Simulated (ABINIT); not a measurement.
# CdS (Greenockite): G0W0 in ABINIT against the wavefunction cutoff in GW, part 2 of 2

How does the gap of CdS (Greenockite) converge in the wavefunction cutoff in GW?

ABINIT 10.8.3; PBE and many-body steps on it, plane waves. Known limits of the many-body steps: not at the basis limit; no spin-orbit coupling; coarse k mesh.

So far. Step 2 (Screening, 3×3×2 mesh, 67 bands, screening to 106.1 eV): Local fields lower ε∞ by 6 %. On a Γ-centred mesh this coarse the value itself is usually too large, while a short band sum pulls it down. Step 5 (23.5 Ha): The gap on the mesh goes from 1.18 eV to 2.06 eV, a correction of +0.89 eV.

The database entry behind the starting cell differs from later determinations by our own check (about 0.35 % long), so it need not match the best structure at ambient conditions.

## 7. 35.2 Ha

This step: G0W0 on PBE, plane waves, norm-conserving pseudopotentials.

The input, run.abi:

```
acell 3*1.0 Angstrom
rprim 
  4.149999999997 0.000000000001 0.000000000000
  -2.074999999999 3.594005425702 0.000000000000
  0.000000000000 0.000000000000 6.737000000000
ntypat 2
znucl 48 16
natom 4
typat 1 1 2 2
xred 
  0.333333333333 0.666666666667 0.000000000000
  0.666666666667 0.333333333333 0.500000000000
  0.333333333333 0.666666666667 0.375000000000
  0.666666666667 0.333333333333 0.875000000000
pp_dirpath "pseudos"
pseudos "Cd.upf, S.upf"
ecut 47
ngkpt 3 3 2
nshiftk 1
shiftk 0 0 0
kptopt 1
chksymbreak 0
istwfk *1
occopt 1
irdwfk 1
optdriver 4
nband 67
gwcalctyp 0
ecutsigx 35.2
symsigma 1
nkptgw 1
kptgw 
  0.0000000000 0.0000000000 0.0000000000
bdgw 
  25 28
ecuteps 3.9
irdscr 1
ppmodel 1
ecutwfn 35.2
indata_prefix "in"
outdata_prefix "out"
tmpdata_prefix "tmp"
```

Command:

```bash
> OMP_NUM_THREADS=1 mpirun -n 4 abinit run.abi > log
```

Output:

```text
.Version 10.8.3 of ABINIT. v10.8.2 released Aug 2026.

 Symmetries : space group P6_3 m c (#186); Bravais hP (primitive hexag.)
[... echo of the input left out ...]
== DATASET  1 ==================================================================
-   mpi_nproc: 4, omp_nthreads: 1 (-1 if OMP is not activated)

--- !DatasetInfo
iteration_state: {dtset: 1, }
dimensions: {natom: 4, nkpt: 6, mband: 67, nsppol: 1, nspinor: 1, nspden: 1, mpw: 6802, }
cutoff_energies: {ecut:  35.2, pawecutdg:  -1.0, }
[...]
26   4.259 -15.272 -18.225   2.860   0.780  -0.282 -15.344  -0.072   4.187
       27   5.434 -10.668  -6.574  -3.063   0.812  -0.232  -9.831   0.837   6.271
       28   7.023 -11.012  -6.542  -3.214   0.813  -0.230  -9.991   1.021   8.043

== END DATASET(S) ==============================================================
================================================================================

 -outvars: echo values of variables after computation  --------
           etotal      0.0000000000E+00
            nband          67
             nkpt           6
          spgroup         186
 [... the other variables as echoed above ...]

 Calculation completed.
```

The job ended after 5.2 s (4 MPI ranks of Intel Xeon Platinum 8488C (Sapphire Rapids), shared host; peak memory 0.74 GiB).

Numbers from this step:

```
G0W0 gap on the points computed              : 2.084 eV
starting gap on the mesh                     : 1.175 eV
k of the valence top                         : 0, 0, 0
k of the conduction bottom                   : 0, 0, 0
least direct G0W0 gap on the computed points : 2.084 eV
```

Against the run before, the gap moves by +0.022 eV.

## 8. Screening, 3×3×2 mesh, 67 bands, screening to 106.1 eV

This step: RPA screening on PBE, plane waves, norm-conserving pseudopotentials.

run.abi: that of step 7 with these lines changed.

```diff
@@ -25,16 +25,8 @@
 irdwfk 1
-optdriver 4
+optdriver 3
 nband 67
-gwcalctyp 0
-ecutsigx 35.2
-symsigma 1
-nkptgw 1
-kptgw 
-  0.0000000000 0.0000000000 0.0000000000
-bdgw 
-  25 28
 ecuteps 3.9
-irdscr 1
-ppmodel 1
-ecutwfn 35.2
+inclvkb 2
+awtr 1
+symchi 1
 indata_prefix "in"
```

Output:

```text
.Version 10.8.3 of ABINIT. v10.8.2 released Aug 2026.

 Symmetries : space group P6_3 m c (#186); Bravais hP (primitive hexag.)
[... echo of the input left out ...]
== DATASET  1 ==================================================================
-   mpi_nproc: 4, omp_nthreads: 1 (-1 if OMP is not activated)

--- !DatasetInfo
iteration_state: {dtset: 1, }
dimensions: {natom: 4, nkpt: 6, mband: 67, nsppol: 1, nspinor: 1, nspden: 1, mpw: 10458, }
cutoff_energies: {ecut:  47.0, pawecutdg:  -1.0, }
[...]
--------------------------------------------------------------------------------
[... chi0 elements left out ...]
 For q-point:  0.000010 0.000020 0.000030
  dielectric constant =  13.7881
  dielectric constant without local fields =  14.6262

  Average fulfillment of the sum rule on Im[epsilon] for q-point    1 :     28.98  [%]
[... wings left out ...]
  q-point number  2        q = ( 0.333333, 0.000000, 0.000000) [r.l.u.]
--------------------------------------------------------------------------------
[... chi0 elements left out ...]
  Average fulfillment of the sum rule on Im[epsilon] for q-point    2 :     33.73  [%]

 [... 4 further q-points ...]
```

The job ended after 27 s (4 MPI ranks; peak memory 1.2 GiB; 1.8 min of CPU time).

This step gave:

```yaml
eps_infinity_with_local_fields_on_this_mesh_along_the_program_s_q_direction: 13.79
the_same_without_local_fields: 14.63
plasma_frequency: 26.71 eV
plane_waves_in_the_screening_matrix: 251
```

## 9. 47 Ha

This step: G0W0 on PBE, plane waves, norm-conserving pseudopotentials.

run.abi: that of step 8 with these lines changed.

```diff
@@ -25,8 +25,15 @@
 irdwfk 1
-optdriver 3
+optdriver 4
 nband 67
+gwcalctyp 0
+ecutsigx 47
+symsigma 1
+nkptgw 1
+kptgw 
+  0.0000000000 0.0000000000 0.0000000000
+bdgw 
+  25 28
 ecuteps 3.9
-inclvkb 2
-awtr 1
-symchi 1
+irdscr 1
+ppmodel 1
 indata_prefix "in"
```

Output:

```text
.Version 10.8.3 of ABINIT. v10.8.2 released Aug 2026.

 Symmetries : space group P6_3 m c (#186); Bravais hP (primitive hexag.)
[... echo of the input left out ...]
== DATASET  1 ==================================================================
-   mpi_nproc: 4, omp_nthreads: 1 (-1 if OMP is not activated)

--- !DatasetInfo
iteration_state: {dtset: 1, }
dimensions: {natom: 4, nkpt: 6, mband: 67, nsppol: 1, nspinor: 1, nspden: 1, mpw: 10458, }
cutoff_energies: {ecut:  47.0, pawecutdg:  -1.0, }
[...]
26   4.259 -15.271 -18.229   2.860   0.780  -0.282 -15.347  -0.076   4.183
       27   5.434 -10.670  -6.577  -3.063   0.812  -0.232  -9.834   0.836   6.270
       28   7.023 -11.014  -6.546  -3.214   0.813  -0.230  -9.995   1.019   8.042

== END DATASET(S) ==============================================================
================================================================================

 -outvars: echo values of variables after computation  --------
           etotal      0.0000000000E+00
            nband          67
             nkpt           6
          spgroup         186
 [... the other variables as echoed above ...]

 Calculation completed.
```

Run time: 5.6 s. Hardware: 4 MPI ranks; peak memory 1 GiB; 21 s of CPU time.

This step gave:

* G0W0 gap on the points computed: 2.087 eV
* starting gap on the mesh: 1.175 eV
* k of the valence top: 0, 0, 0
* k of the conduction bottom: 0, 0, 0
* least direct G0W0 gap on the computed points: 2.087 eV

Against the run before, the gap moves by +0.003 eV.

## 10. Side by side

Times are wall times on 4 MPI ranks of Intel Xeon Platinum 8488C (Sapphire Rapids), shared host, good to a factor of about two. A run's time includes the screening step that it read.

| run | mesh | bands | screening cutoff (eV) | DFT gap (eV) | gap on the mesh (eV) | direct (eV) | ε∞ used | time |
| --- | --- | --- | --- | --- | --- | --- | --- | --- |
| 14.1 Ha | 3×3×2 | 67 | 106.1 | 1.175 | 1.935 | 1.935 | 13.96 | 11 s |
| 23.5 Ha | 3×3×2 | 67 | 106.1 | 1.175 | 2.062 | 2.062 | 13.82 | 17 s |
| 35.2 Ha | 3×3×2 | 67 | 106.1 | 1.175 | 2.084 | 2.084 | 13.79 | 28 s |
| 47 Ha | 3×3×2 | 67 | 106.1 | 1.175 | 2.087 | 2.087 | 13.79 | 33 s |

## 11. Outcome

| Quantity | Value |
| --- | --- |
| 14.1 Ha | 1.935 eV |
| 23.5 Ha | 2.062 eV |
| 35.2 Ha | 2.084 eV |
| 47 Ha | 2.087 eV |
| known limits | not at the basis limit; no spin-orbit coupling; coarse k mesh |

What this shows: The setting moved: wavefunction cutoff in GW. From 14.1 Ha to 47 Ha the gap moves by +0.15 eV, for 3.0 times the time. It holds to 0.03 eV from 23.5 Ha on. Bands and screening cutoff are coupled, so a series along one setting does not show full convergence. The exchange cutoff follows the wavefunction cutoff here. Bands and cutoff are finite, so the gap is not at the basis limit. The miss can reach some tenths of an eV and take either sign; the mesh is an error of its own. In the G0W0 runs levels were corrected at 1 k point alone, so a gap called «on the mesh» is the least over those, and an edge elsewhere would be missed. The 3×3×2 mesh is coarse for this cell, which bears on the long-range parts of exchange and screening. The many-body steps are scalar-relativistic: spin-orbit coupling is not in them.

[Paths, hosts, dates, memory and timing lines, banners, echoed tables and standing remarks are left out of the program output.]

[Logs are printed without paths, hosts, clocks, repeated set-up lines and the standing remarks that a program may print on its own settings, such as how far it seeks lower states.]

[Runs of the session that timed out or met a known fault of the program may be left out.]

[Hosts, paths, dates, database ids (printed as entryN), source tags and the programs' standing remarks are cut or masked in the printed files.]

[G0W0 gaps are taken among the corrected bands and points alone; a level outside them can change the order at an edge.]

[Where the unnamed code stands beside ABINIT at settings called matched, ABINIT's density can come from a denser mesh and the files from another edition; pairs whose starting gaps differed by over 0.03 eV were left out, so agreement reads better than it is.]
